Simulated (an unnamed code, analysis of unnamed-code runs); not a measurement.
# V_N (0) in a 96-atom cell of AlN (P6_3mc)

One charge state (0) of a vacancy in AlN (P6_3mc), run in a cell of 96 host atoms with 1 N taken out.

Method: plane-wave PAW DFT, LDA; relaxation and single points of a defect supercell, in the unnamed code.

**1. The structure**

The cell holds 95 atoms: 48 Al and 47 N. Cell: a = 10.700 Å, b = 10.700 Å, c = 9.887 Å, α = 90.0°, β = 90.0°, γ = 120.0°. It derives from AlN (space group P6_3mc). Nearest the centre at fractional (0.500, 0.667, 0.439): Al77 at 1.88 Å, Al30 at 1.88 Å, Al76 at 1.88 Å, Al73 at 1.89 Å, N80 at 3.05 Å, N33 at 3.05 Å, N91 at 3.05 Å, N45 at 3.05 Å.

The host's dielectric constants go in as inputs: (4.50, 4.50, 4.73) for the electrons alone, (8.21, 8.21, 9.77) with the ions, from a response run on this crystal (DFPT, PBEsol) at that run's own cell.

The cell's shortest repeat is 9.9 Å.

Spin is on, and the cell's moment is fixed at 1 μB.

**2. Geometry, LDA**

Random displacements of about 0.05 Å break the site symmetry at the start, so that the relaxation can reach a distorted minimum if there is one. Forces are taken at the zone centre alone. The electron count is odd, so at least one spin is unpaired; this run locks the moment at 1 μB.

q0_M1.relax_smeared/input.yaml

```yaml
crystal:
  lattice:
    - [9.26631342, 5.34990855, 0.0]
    - [-9.26631342, 5.34990855, 0.0]
    - [0.0, 0.0, 9.8865429]
  atoms:
    - { symbol: Al, position: [0.0, 0.16666667, 0.24850377] }
    - { symbol: Al, position: [0.16666667, 0.0, 0.24850377] }
    - { symbol: Al, position: [0.33333333, 0.33333333, 0.24850377] }
    - { symbol: Al, position: [0.0, 0.33333333, 0.49850377] }
    - { symbol: Al, position: [0.16666667, 0.16666667, 0.49850377] }
    - { symbol: Al, position: [0.33333333, 0.0, 0.49850377] }
    - { symbol: "N", position: [0.0, 0.33333333, 0.18949623] }
    - { symbol: "N", position: [0.16666667, 0.16666667, 0.18949623] }
    - { symbol: "N", position: [0.33333333, 0.0, 0.18949623] }
    - { symbol: "N", position: [0.0, 0.16666667, 0.43949623] }
    - { symbol: "N", position: [0.16666667, 0.0, 0.43949623] }
    - { symbol: "N", position: [0.33333333, 0.33333333, 0.43949623] }
    - { symbol: Al, position: [0.0, 0.16666667, 0.74850377] }
    - { symbol: Al, position: [0.16666667, 0.0, 0.74850377] }
    - { symbol: Al, position: [0.33333333, 0.33333333, 0.74850377] }
    - { symbol: Al, position: [0.0, 0.33333333, 0.99850377] }
    - { symbol: Al, position: [0.16666667, 0.16666667, 0.99850377] }
    - { symbol: Al, position: [0.33333333, 0.0, 0.99850377] }
    - { symbol: "N", position: [0.0, 0.33333333, 0.68949623] }
    - { symbol: "N", position: [0.16666667, 0.16666667, 0.68949623] }
    - { symbol: "N", position: [0.33333333, 0.0, 0.68949623] }
    - { symbol: "N", position: [0.0, 0.16666667, 0.93949623] }
    - { symbol: "N", position: [0.16666667, 0.0, 0.93949623] }
    - { symbol: "N", position: [0.33333333, 0.33333333, 0.93949623] }
    - { symbol: Al, position: [0.0, 0.66666667, 0.24850377] }
    - { symbol: Al, position: [0.16666667, 0.5, 0.24850377] }
    - { symbol: Al, position: [0.33333333, 0.83333333, 0.24850377] }
    - { symbol: Al, position: [0.0, 0.83333333, 0.49850377] }
    - { symbol: Al, position: [0.16666667, 0.66666667, 0.49850377] }
    - { symbol: Al, position: [0.33333333, 0.5, 0.49850377] }
    - { symbol: "N", position: [0.0, 0.83333333, 0.18949623] }
    - { symbol: "N", position: [0.16666667, 0.66666667, 0.18949623] }
    - { symbol: "N", position: [0.33333333, 0.5, 0.18949623] }
    - { symbol: "N", position: [0.0, 0.66666667, 0.43949623] }
    - { symbol: "N", position: [0.16666667, 0.5, 0.43949623] }
    - { symbol: "N", position: [0.33333333, 0.83333333, 0.43949623] }
    - { symbol: Al, position: [0.0, 0.66666667, 0.74850377] }
    - { symbol: Al, position: [0.16666667, 0.5, 0.74850377] }
    - { symbol: Al, position: [0.33333333, 0.83333333, 0.74850377] }
    - { symbol: Al, position: [0.0, 0.83333333, 0.99850377] }
    - { symbol: Al, position: [0.16666667, 0.66666667, 0.99850377] }
    - { symbol: Al, position: [0.33333333, 0.5, 0.99850377] }
    - { symbol: "N", position: [0.0, 0.83333333, 0.68949623] }
    - { symbol: "N", position: [0.16666667, 0.66666667, 0.68949623] }
    - { symbol: "N", position: [0.33333333, 0.5, 0.68949623] }
    - { symbol: "N", position: [0.0, 0.66666667, 0.93949623] }
    - { symbol: "N", position: [0.16666667, 0.5, 0.93949623] }
    - { symbol: "N", position: [0.33333333, 0.83333333, 0.93949623] }
    - { symbol: Al, position: [0.5, 0.16666667, 0.24850377] }
    - { symbol: Al, position: [0.66666667, 0.0, 0.24850377] }
    - { symbol: Al, position: [0.83333333, 0.33333333, 0.24850377] }
    - { symbol: Al, position: [0.5, 0.33333333, 0.49850377] }
    - { symbol: Al, position: [0.66666667, 0.16666667, 0.49850377] }
    - { symbol: Al, position: [0.83333333, 0.0, 0.49850377] }
    - { symbol: "N", position: [0.5, 0.33333333, 0.18949623] }
    - { symbol: "N", position: [0.66666667, 0.16666667, 0.18949623] }
    - { symbol: "N", position: [0.83333333, 0.0, 0.18949623] }
    - { symbol: "N", position: [0.5, 0.16666667, 0.43949623] }
    - { symbol: "N", position: [0.66666667, 0.0, 0.43949623] }
    - { symbol: "N", position: [0.83333333, 0.33333333, 0.43949623] }
    - { symbol: Al, position: [0.5, 0.16666667, 0.74850377] }
    - { symbol: Al, position: [0.66666667, 0.0, 0.74850377] }
    - { symbol: Al, position: [0.83333333, 0.33333333, 0.74850377] }
    - { symbol: Al, position: [0.5, 0.33333333, 0.99850377] }
    - { symbol: Al, position: [0.66666667, 0.16666667, 0.99850377] }
    - { symbol: Al, position: [0.83333333, 0.0, 0.99850377] }
    - { symbol: "N", position: [0.5, 0.33333333, 0.68949623] }
    - { symbol: "N", position: [0.66666667, 0.16666667, 0.68949623] }
    - { symbol: "N", position: [0.83333333, 0.0, 0.68949623] }
    - { symbol: "N", position: [0.5, 0.16666667, 0.93949623] }
    - { symbol: "N", position: [0.66666667, 0.0, 0.93949623] }
    - { symbol: "N", position: [0.83333333, 0.33333333, 0.93949623] }
    - { symbol: Al, position: [0.5, 0.66666667, 0.24850377] }
    - { symbol: Al, position: [0.66666667, 0.5, 0.24850377] }
    - { symbol: Al, position: [0.83333333, 0.83333333, 0.24850377] }
    - { symbol: Al, position: [0.5, 0.83333333, 0.49850377] }
    - { symbol: Al, position: [0.66666667, 0.66666667, 0.49850377] }
    - { symbol: Al, position: [0.83333333, 0.5, 0.49850377] }
    - { symbol: "N", position: [0.5, 0.83333333, 0.18949623] }
    - { symbol: "N", position: [0.66666667, 0.66666667, 0.18949623] }
    - { symbol: "N", position: [0.83333333, 0.5, 0.18949623] }
    - { symbol: "N", position: [0.66666667, 0.5, 0.43949623] }
    - { symbol: "N", position: [0.83333333, 0.83333333, 0.43949623] }
    - { symbol: Al, position: [0.5, 0.66666667, 0.74850377] }
    - { symbol: Al, position: [0.66666667, 0.5, 0.74850377] }
    - { symbol: Al, position: [0.83333333, 0.83333333, 0.74850377] }
    - { symbol: Al, position: [0.5, 0.83333333, 0.99850377] }
    - { symbol: Al, position: [0.66666667, 0.66666667, 0.99850377] }
    - { symbol: Al, position: [0.83333333, 0.5, 0.99850377] }
    - { symbol: "N", position: [0.5, 0.83333333, 0.68949623] }
    - { symbol: "N", position: [0.66666667, 0.66666667, 0.68949623] }
    - { symbol: "N", position: [0.83333333, 0.5, 0.68949623] }
    - { symbol: "N", position: [0.5, 0.66666667, 0.93949623] }
    - { symbol: "N", position: [0.66666667, 0.5, 0.93949623] }
    - { symbol: "N", position: [0.83333333, 0.83333333, 0.93949623] }
  host:
    repeats: [2, 2, 2]
    atoms:
      - { symbol: Al, position: [0.0, 0.33333333, 0.49700755] }
      - { symbol: Al, position: [0.33333333, 0.0, 0.49700755] }
      # ... 10 more atoms of the perfect host
basis:
  ecutwfc: 420
  xc_grid: 2
hamiltonian:
  xc: lda
kpoints:
  mp_grid: { grid: [1, 1, 1] }
magnetization:
  spin_polarized: true
  initial_magnetization: 1
  spin_locking: { lock_magnetization: hard }
scf:
  occupations: { method: fermi_dirac, width: 0.01 }
  max_iter: 80
output:
  forces: true
  charged_corrections:
    epsilon: [4.5, 4.5, 4.73]
    static_epsilon: [8.21, 8.21, 9.77]
    defect_position: [0.5, 0.666667, 0.439496]
relax:
  f_tol: 0.01
  max_steps: 80
  random_displacement: { amplitude: 0.05, seed: 4986 }
checkpoint:
  write: "../q0_M1.relax_smeared.run"
  compress: false
  write_wavefunctions: true
  write_every: 100000
```

Run with:

```console
dft run input.yaml --threads 4 --pin off --max-ram 14131MiB --backend cpu --events-out ev --progress --plain --runs-dir out
```

Numbers of over 12 decimals in the logs are rounded to 6 here.

The log of the run:

```text
[... repeated set-up lines and file paths are left out, and long positions are rounded to six places ...]
Engine: dft, aarch64-unknown-linux-gnu
Pseudopotentials: kind: paw
Pseudopotential: Al, paw, valence charge 3, recommended cutoff 420 eV (normal), Al.paw
Pseudopotential: N, paw, valence charge 5, recommended cutoff 420 eV (normal), N.paw
Functional definition: SPW92
  exchange = slater_x
  correlation = pw_c
Crystal: 95 atoms, lattice volume = 980.230 Å³
Basis set: ecut = 420 eV, 19239 PW (Γ), exchange–correlation on 144×144×144 points (8 copies of the dense FFT grid, shifted against one another)
Bands: 285, of which v1, the nominal top of the filled ones, is band 190 counted from 1 (189 counted from 0)
Symmetry: 1 space group operations
k-points: 1
Non-local potential: Al, projectors of the file, l = 0: 2, l = 1: 2, l = 2: 1
Non-local potential: N, projectors of the file, l = 0: 2, l = 1: 2, l = 2: 1
PAW form: soft (Blöchl's): semilocal exchange-correlation on the pseudo side does not see the compensation charge
PAW frozen core: Al, regenerated for the run's functional, and the local potential with it (the file was generated under x = pbe(κ = 0.804, μ = 0.219515), c = pbe(β = 0.066725))
PAW frozen core: N, regenerated for the run's functional, and the local potential with it (the file was generated under x = pbe(κ = 0.804, μ = 0.219515), c = pbe(β = 0.066725))
PAW one-centre angular grid: Al, 110 points (default); XC on 64 Gauss nodes
PAW one-centre angular grid: N, 110 points (default); XC on 64 Gauss nodes
Initial density: superposition of atomic densities (chi_scale 0.1, normalization cell, long waves kept (reshape's long-wave potential 0.19 eV rms))
Starting moments: Σ|m| = 1 μB on 95 of 95 sites
Initial wavefunctions: pseudopotential atomic-orbital guess
Functional: x = slater, c = lda
SCF iter   1: F=—  HF=-42401.702024 eV  |F-HF|=—  |Δ(HF+E_count)|=         —  Δρ=6.85e-2 (↑6.81e-2 ↓6.85e-2)  dr2=2.21e2  dr2_m=5.47e-2  M=1.000 μB ∫|m|=1.016 μB  β_m=0.30  ethr=3.10e-3  ⟨swp⟩=6.0  Hψ=2500  notcnv=0  defer=28
preconditioner: auto → Resta (q_TF=auto, 2.329 Å⁻¹)  ε∞=3.6  [insulator: Δε(μ)=0.097 eV  Ē_g=14.209 eV  σ=0.010 eV  W_gap=0.98  n_scr=198 (ndim 8)  ℏωp=23.1 eV  f_vac=0.000  D(μ)=1.51/eV (n_scr^D=0)  ε∞_Penn≈3.6]
spin=Collinear: Resta preconditioning applied to the charge; magnetization (m = ρ↑ − ρ↓) channel mixes plain (no charge-response kernel on spin).
SCF iter   2: F=—  HF=-42347.056455 eV  |F-HF|=—  |Δ(HF+E_count)|=    5.46e1  Δρ=3.24e-2 (↑3.21e-2 ↓3.24e-2)  dr2=5.06e1  dr2_m=2.89e-2  M=1.000 μB ∫|m|=1.012 μB  β_m=0.42  ethr=3.10e-3  ⟨swp⟩=3.0  Hψ=1063  notcnv=0  defer=176
SCF iter   3: F=—  HF=-42331.358288 eV  |F-HF|=—  |Δ(HF+E_count)|=    1.57e1  Δρ=1.34e-2 (↑1.34e-2 ↓1.34e-2)  dr2=3.99e0  dr2_m=4.88e-3  M=1.000 μB ∫|m|=1.021 μB  β_m=0.68  ethr=3.10e-3  ⟨swp⟩=2.0  Hψ=1032  notcnv=0  defer=176
SCF iter   4: F=—  HF=-42330.025444 eV  |F-HF|=—  |Δ(HF+E_count)|=    1.33e0  Δρ=1.28e-3 (↑1.28e-3 ↓1.24e-3)  dr2=5.32e-2  dr2_m=2.62e-4  M=1.000 μB ∫|m|=1.039 μB  β_m=0.76  ethr=1.05e-3  ⟨swp⟩=2.0  Hψ=536  notcnv=0  defer=176
SCF iter   5: F=—  HF=-42330.023144 eV  |F-HF|=—  |Δ(HF+E_count)|=   2.30e-3  Δρ=6.31e-4 (↑6.31e-4 ↓5.17e-4)  dr2=1.26e-2  dr2_m=2.70e-4  M=1.000 μB ∫|m|=1.034 μB  β_m=0.73  ethr=1.40e-5  ⟨swp⟩=3.0  Hψ=923  notcnv=0  defer=176
SCF iter   6: F=—  HF=-42330.022007 eV  |F-HF|=—  |Δ(HF+E_count)|=   1.14e-3  Δρ=3.08e-4 (↑3.08e-4 ↓2.19e-4)  dr2=2.67e-3  dr2_m=8.84e-5  M=1.000 μB ∫|m|=1.036 μB  β_m=0.71  ethr=3.32e-6  ⟨swp⟩=2.0  Hψ=758  notcnv=0  defer=176
SCF iter   7: F=—  HF=-42330.021966 eV  |F-HF|=—  |Δ(HF+E_count)|=   4.11e-5  Δρ=1.36e-4 (↑1.36e-4 ↓1.12e-4)  dr2=5.94e-4  dr2_m=1.05e-5  M=1.000 μB ∫|m|=1.036 μB  β_m=0.63  ethr=7.06e-7  ⟨swp⟩=2.0  Hψ=612  notcnv=0  defer=176
SCF iter   8: F=—  HF=-42330.022864 eV  |F-HF|=—  |Δ(HF+E_count)|=   8.97e-4  Δρ=2.63e-5 (↑2.63e-5 ↓2.47e-5)  dr2=2.46e-5  dr2_m=1.32e-7  M=1.000 μB ∫|m|=1.036 μB  β_m=0.71  ethr=1.57e-7  ⟨swp⟩=3.0  Hψ=773  notcnv=0  defer=176
SCF iter   9: F=—  HF=-42330.022868 eV  |F-HF|=—  |Δ(HF+E_count)|=   4.44e-6  Δρ=1.10e-5 (↑1.10e-5 ↓9.55e-6)  dr2=4.40e-6  dr2_m=4.00e-8  M=1.000 μB ∫|m|=1.036 μB  β_m=0.63  ethr=6.60e-10  ⟨swp⟩=3.0  Hψ=1337  notcnv=0
SCF iter  10: F=-42330.022868 eV  HF=-42330.022868 eV  |F-HF|=9.99e-8  |Δ(HF+E_count)|=   4.09e-7  Δρ=3.00e-6 (↑3.00e-6 ↓2.27e-6)  dr2=2.56e-7  dr2_m=8.17e-9  M=1.000 μB ∫|m|=1.036 μB  ethr=6.60e-10  ⟨swp⟩=3.0  Hψ=1310  notcnv=0
SCF 1 converged in 10 iterations: F = -42330.022868 eV  dr2 = 2.56e-7
  greatest PAW one-centre occupation: 0.788 electrons in one spin orbital (limit 2), on the N atom at site 35 (counted from 0), in its partial waves of l = 0
relax step   1: F+E_penalty+E_count = -42330.02286756 eV  Δ(F+E_penalty+E_count) = +0.000e0 eV  max|allowed force component| = 1.932e0 eV/Å  Δτ_max = 0.0000 Å  (10 SCF iters, dr2 threshold 2.50e-6 eV, accepted)
[...]
relax step   2: F+E_penalty+E_count = -42331.79748055 eV  Δ(F+E_penalty+E_count) = -1.775e0 eV  max|allowed force component| = 1.028e0 eV/Å  Δτ_max = 0.0680 Å  (6 SCF iters, dr2 threshold 1.00e-4 eV, accepted)
[...]
relax step   8: F+E_penalty+E_count = -42332.43896139 eV  Δ(F+E_penalty+E_count) = +1.180e-1 eV  max|allowed force component| = 8.105e-1 eV/Å  Δτ_max = 0.1523 Å  (8 SCF iters, dr2 threshold 5.59e-6 eV, rejected (line search))
relax step   9: F+E_penalty+E_count = -42332.59161995 eV  Δ(F+E_penalty+E_count) = -3.466e-2 eV  max|allowed force component| = 2.806e-1 eV/Å  Δτ_max = 0.0761 Å  (9 SCF iters, accepted)
relax step  10: F+E_penalty+E_count = -42332.56968818 eV  Δ(F+E_penalty+E_count) = +2.193e-2 eV  max|allowed force component| = 4.593e-1 eV/Å  Δτ_max = 0.0975 Å  (6 SCF iters, dr2 threshold 7.87e-5 eV, rejected (line search))
relax step  11: F+E_penalty+E_count = -42332.63586753 eV  Δ(F+E_penalty+E_count) = -4.425e-2 eV  max|allowed force component| = 1.454e-1 eV/Å  Δτ_max = 0.0472 Å  (8 SCF iters, accepted)
relax step  12: F+E_penalty+E_count = -42332.65246212 eV  Δ(F+E_penalty+E_count) = -1.659e-2 eV  max|allowed force component| = 1.694e-1 eV/Å  Δτ_max = 0.0500 Å  (7 SCF iters, dr2 threshold 5.67e-6 eV, accepted)
relax step  13: F+E_penalty+E_count = -42332.66356605 eV  Δ(F+E_penalty+E_count) = -1.110e-2 eV  max|allowed force component| = 5.389e-2 eV/Å  Δτ_max = 0.0200 Å  (5 SCF iters, dr2 threshold 7.71e-6 eV, accepted)
relax step  14: F+E_penalty+E_count = -42332.61958347 eV  Δ(F+E_penalty+E_count) = +4.398e-2 eV  max|allowed force component| = 3.871e-1 eV/Å  Δτ_max = 0.1125 Å  (9 SCF iters, dr2 threshold 2.94e-7 eV, rejected (line search))
relax step  15: F+E_penalty+E_count = -42332.66557376 eV  Δ(F+E_penalty+E_count) = -2.008e-3 eV  max|allowed force component| = 3.699e-2 eV/Å  Δτ_max = 0.0284 Å  (8 SCF iters, accepted)
relax step  16: F+E_penalty+E_count = -42332.66634601 eV  Δ(F+E_penalty+E_count) = -7.722e-4 eV  max|allowed force component| = 1.580e-2 eV/Å  Δτ_max = 0.0088 Å  (7 SCF iters, dr2 threshold 1.38e-7 eV, accepted)
relax step  17: F+E_penalty+E_count = -42332.66637944 eV  Δ(F+E_penalty+E_count) = -3.343e-5 eV  max|allowed force component| = 1.107e-2 eV/Å  Δτ_max = 0.0044 Å  (7 SCF iters, accepted)
[...]
relax step  18: F+E_penalty+E_count = -42332.66640560 eV  Δ(F+E_penalty+E_count) = -2.616e-5 eV  max|allowed force component| = 8.101e-4 eV/Å  Δτ_max = 0.0018 Å  (5 SCF iters, accepted)
NSCF: frozen V_eff on 1 k-points
the band table was solved once a step of the walk had ended and its energy, with any forces and stress, was formed, with the checks that follow a solve (2707 applications of the Hamiltonian). They found nothing against the state; [...]
SCF converged after 5 iterations
Magnetization: 1.0000 μB (190.0000 up, 189.0000 down)
Absolute magnetization: 1.0550 μB (∫|ρ↑−ρ↓|, with the PAW one-centre terms)
Spin contamination: 0.0020 ħ² per cell (⟨S²⟩ above its minimum at these occupations)
Per-site moments (μB) at R_I (Å): [(1.6534701292787962e-5, 0.772718), (8.738977066690277e-5, 0.773867), (0.000111525, 0.772648), [... 92 left out ...]
Free energy (F): -42332.666406 eV
Harris-Foulkes:  -42332.666406 eV  (|F-HF|=4.50e-9)
Internal energy: -42332.666406 eV  (E = F + TS)
E sigma→0 (E₀):  -42332.666406 eV
Fermi energy:    10.672583 (↑ 10.794016, ↓ 9.098243) eV
--- Per-component energies (eV) ---
  E_band       = 684.867181
  E_kinetic    = 7530.350041
  E_local      = -10702.348150  (includes V_loc(G=0)·N_el)
  E_nonlocal   = 2719.052821
  E_hartree    = 3701.818777
  E_xc         = -4776.864379
  E_vxc        = -5097.891786  (∫ρ·V_xc dr)
  E_paw        = -26861.917659  (= ΣΔE_a)
  E_vpaw       = -1167.941210  (= ΣTr[D̂ρ^β])
  E_aug_tail   = 0.004277  (compensation charges beyond the density's cutoff)
  E_ewald      = -13949.198598
  E_core_change = 6.436463  (= ΣΔE_core)
  E_smearing   = -0.000000  (= −TS)
  E_closure    = 0.000000  (closes the sum)
  Σ components = -42332.666406   (vs F -42332.666406, Δ=0.00e0)
--- Forces (eV/Å), atoms counted from 1 ---
  atom   1  Al    -0.00009646     0.00000523    -0.00001662
  atom   2  Al     0.00013807     0.00005706    -0.00002084
  [... 27 atoms left out ...]
  atom  30  Al    -0.00035693     0.00011689     0.00039378
  [... 2 atoms left out ...]
  atom  33  N      0.00032119    -0.00022624    -0.00028760
  [... 11 atoms left out ...]
  atom  45  N     -0.00000207     0.00000636    -0.00008990
  [... 27 atoms left out ...]
  atom  73  Al    -0.00002752     0.00006934    -0.00023863
  [... 2 atoms left out ...]
  atom  76  Al     0.00006688    -0.00053867    -0.00014895
  atom  77  Al     0.00077152    -0.00010215     0.00027025
  [... 1 atom left out ...]
  atom  79  N     -0.00017781     0.00051781    -0.00041187
  atom  80  N     -0.00009622     0.00010352     0.00039801
  [... 9 atoms left out ...]
  atom  90  N     -0.00012553    -0.00004455     0.00013786
  atom  91  N      0.00036837     0.00000669     0.00030366
  [... 4 atoms left out ...]
  max |Σ_I F_I| component: 3.42e-6 eV/Å
--- Band table (eV) ---
  k-point 0 ↑: bands = ["-8.1077", "-7.2058", "-7.1843", "-7.1241", [... 277 left out ...] "17.3688", "17.4705", "17.5337", "17.6792"]
  k-point 0 ↓: bands = ["-8.1004", "-7.1965", "-7.1780", "-7.1094", [... 277 left out ...] "17.3884", "17.4983", "17.5728", "17.7050"]
--- Relaxed structure (18 steps of the walk, 15 accepted, 0 SCFs on fresh bases) ---
  F+E_penalty+E_count = -42332.66640560 eV   max|allowed force component| = 8.101e-4 eV/Å
  atoms:
    - { symbol: Al, position: [0.000272, 0.166609, 0.249257] }
    - { symbol: Al, position: [0.165891, -0.000131, 0.249063] }
    [... 27 atoms left out ...]
    - { symbol: Al, position: [0.343158, 0.499530, 0.503653] }
    [... 2 atoms left out ...]
    - { symbol: N, position: [0.336502, 0.502691, 0.191807] }
    [... 11 atoms left out ...]
    - { symbol: N, position: [0.331457, 0.496890, 0.694259] }
    [... 27 atoms left out ...]
    - { symbol: Al, position: [0.500264, 0.675321, 0.247944] }
    [... 2 atoms left out ...]
    - { symbol: Al, position: [0.500265, 0.831635, 0.489153] }
    - { symbol: Al, position: [0.657325, 0.656637, 0.503637] }
    [... 1 atom left out ...]
    - { symbol: N, position: [0.500250, 0.839599, 0.183327] }
    - { symbol: N, position: [0.664015, 0.666441, 0.191795] }
    [... 9 atoms left out ...]
    - { symbol: N, position: [0.500253, 0.829688, 0.682946] }
    - { symbol: N, position: [0.669035, 0.665687, 0.694245] }
    [... 4 atoms left out ...]
```

Elapsed: 6 min, on 4 threads of Arm Neoverse N1, shared host; peak memory 1.7 GiB; 23 min of CPU time.

Step by step:

```csv
step,energy less that of the first step (eV),largest force component (eV/Å)
1,0.0000,1.9322
2,-1.7746,1.0280
3,-2.2272,1.5338
4,-2.4701,0.4335
5,-2.5238,0.1074
6,-2.5284,0.0715
7,-2.5341,0.1123
8,-2.4161,0.8105
9,-2.5688,0.2806
10,-2.5468,0.4593
11,-2.6130,0.1454
12,-2.6296,0.1694
13,-2.6407,0.0539
14,-2.5967,0.3871
15,-2.6427,0.0370
16,-2.6435,0.0158
17,-2.6435,0.0111
18,-2.6435,0.0008
```

Relaxation steps 8, 10, 14 were tried and not accepted.

The atoms that moved most (Å, from the sites as typed, ahead of the random displacement, the mean shift of all atoms taken out):

```csv
atom,dx,dy,dz,length
Al30,0.088,0.051,0.047,0.113
Al77,-0.001,-0.102,0.047,0.113
Al73,-0.085,0.049,-0.009,0.098
N79,-0.063,0.036,-0.065,0.097
Al76,0.011,-0.006,-0.096,0.097
N90,0.029,-0.017,-0.069,0.076
N35,0.050,0.052,0.019,0.075
N83,-0.020,-0.069,0.019,0.075
```

The largest force component ends at 0.0008 eV/Å, within the tolerance of 0.01 eV/Å. The energy fell by 2.64 eV, counted from the randomly displaced start.

Neighbours of the ideal centre at the end:

```csv
atom,distance (Å)
Al76,1.831
Al30,1.848
Al77,1.851
Al73,1.896
N90,2.972
N33,3.011
N80,3.014
N35,3.017
N83,3.021
Al84,3.043
```

(Part 1 of 3 ends here.)

[Logs are printed without paths, hosts, clocks, repeated set-up lines and the standing remarks that a program may print on its own settings, such as how far it seeks lower states.]

[Hosts, paths, dates, database ids (printed as entryN), source tags and the programs' standing remarks are cut or masked in the printed files.]

[A defect's name tells the site on which it was built; relaxed atoms can leave that site.]

[For some hosts the program warned that the k-mesh of the response run may be too coarse for force constants and the static dielectric constant; such warnings are not shown here.]
